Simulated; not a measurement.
## Rh (Fm-3m, 1 atom in the cell): heat capacity C_V against temperature, fitted and tested on a withheld row

The database entry behind the starting cell differs from later determinations by our own check (an axis about 0.2 % short against later determinations), so it need not match the best structure at ambient conditions.

System: Rh (Fm-3m, 1 atom in the cell), 1 Rh in the cell. Cell as run: a = 2.673, b = 2.673, c = 2.673 Å, angles 60.0, 60.0, 60.0°, 1 atoms. From the study “Rh (Fm-3m, 1 atom in the cell): from the cell to its phonons”.

Method: DFT PBEsol, scalar-relativistic, plane waves, PAW. Settings shared by all rows: cutoff 420 eV, 20×20×20 k-mesh, 4×4×4 q-mesh, Methfessel-Paxton occupations, smearing width 0.15 eV. These are harmonic frequencies at zero temperature: anharmonic shifts, linewidths and thermal expansion are left out.

Harmonic thermodynamic functions per atom, from the density of states. Interpolated from a 4×4×4 q mesh.

The table, with one value held back:

```
temperature (K)  heat capacity C_V (J/mol-atom/K)
              0                              0.00
             50                              4.78
            100                             14.74
            200                             21.63
            300                             23.38
            400                                 ?
            500                             24.36
            600                             24.54
            700                             24.64
            800                             24.72
            900                             24.76
           1000                             24.80
```

Q: What heat capacity C_V should the row at temperature = 400 K hold? Fit a suitable law to the other rows.

**Law.** At high temperature the harmonic heat capacity approaches 3R as C_V = 3R (1 − Θ²/20T² + b/T⁴), a parabola in 1/T², with Θ the second-moment Debye temperature. Only rows above 0.85 × 3R are used. In symbols, C_V = c0 + c1 w + c2 w², w = 10⁴/T², with heat capacity C_V in J/mol-atom/K.

**Fit.** Least squares on 8 rows gives c0 = 24.9439, c1 = -14.7562 and c2 = 6.0065.

```
temperature (K)         w  computed     fit  computed − fit
            200      0.25     21.63  21.630           0.000
            300   0.11111     23.38  23.378           0.002
            500      0.04     24.36  24.363          -0.003
            600  0.027778     24.54  24.539           0.001
            700  0.020408     24.64  24.645          -0.005
            800  0.015625     24.72  24.715           0.005
            900  0.012346     24.76  24.763          -0.003
           1000      0.01     24.80  24.797           0.003
```

The intercept, 24.94, stands against 3R = 24.94 J/(mol K). From the linear term, Θ = √(−20 × 10⁴ c1 / c0) = 344 K.

**Prediction.** At temperature = 400 K, w = 0.0625, so the law predicts 24.045 J/mol-atom/K. The computed value is 24.05 J/mol-atom/K, within one unit of its last digit of the prediction. The row lies between fitted rows, so this is an interpolation. The miss is of the size of the rounding of the printed values.

Run time: 2.2 min on 4 threads of Arm Neoverse V2, shared host (DFPT phonons, PBEsol, Rh, 1 atom, k-mesh 20×20×20, cutoff 420 eV, q-mesh 4×4×4).

[Logs are printed without paths, hosts, clocks, repeated set-up lines and the standing remarks that a program may print on its own settings, such as how far it seeks lower states.]

[Hosts, paths, dates, database ids (printed as entryN), source tags and the programs' standing remarks are cut or masked in the printed files.]
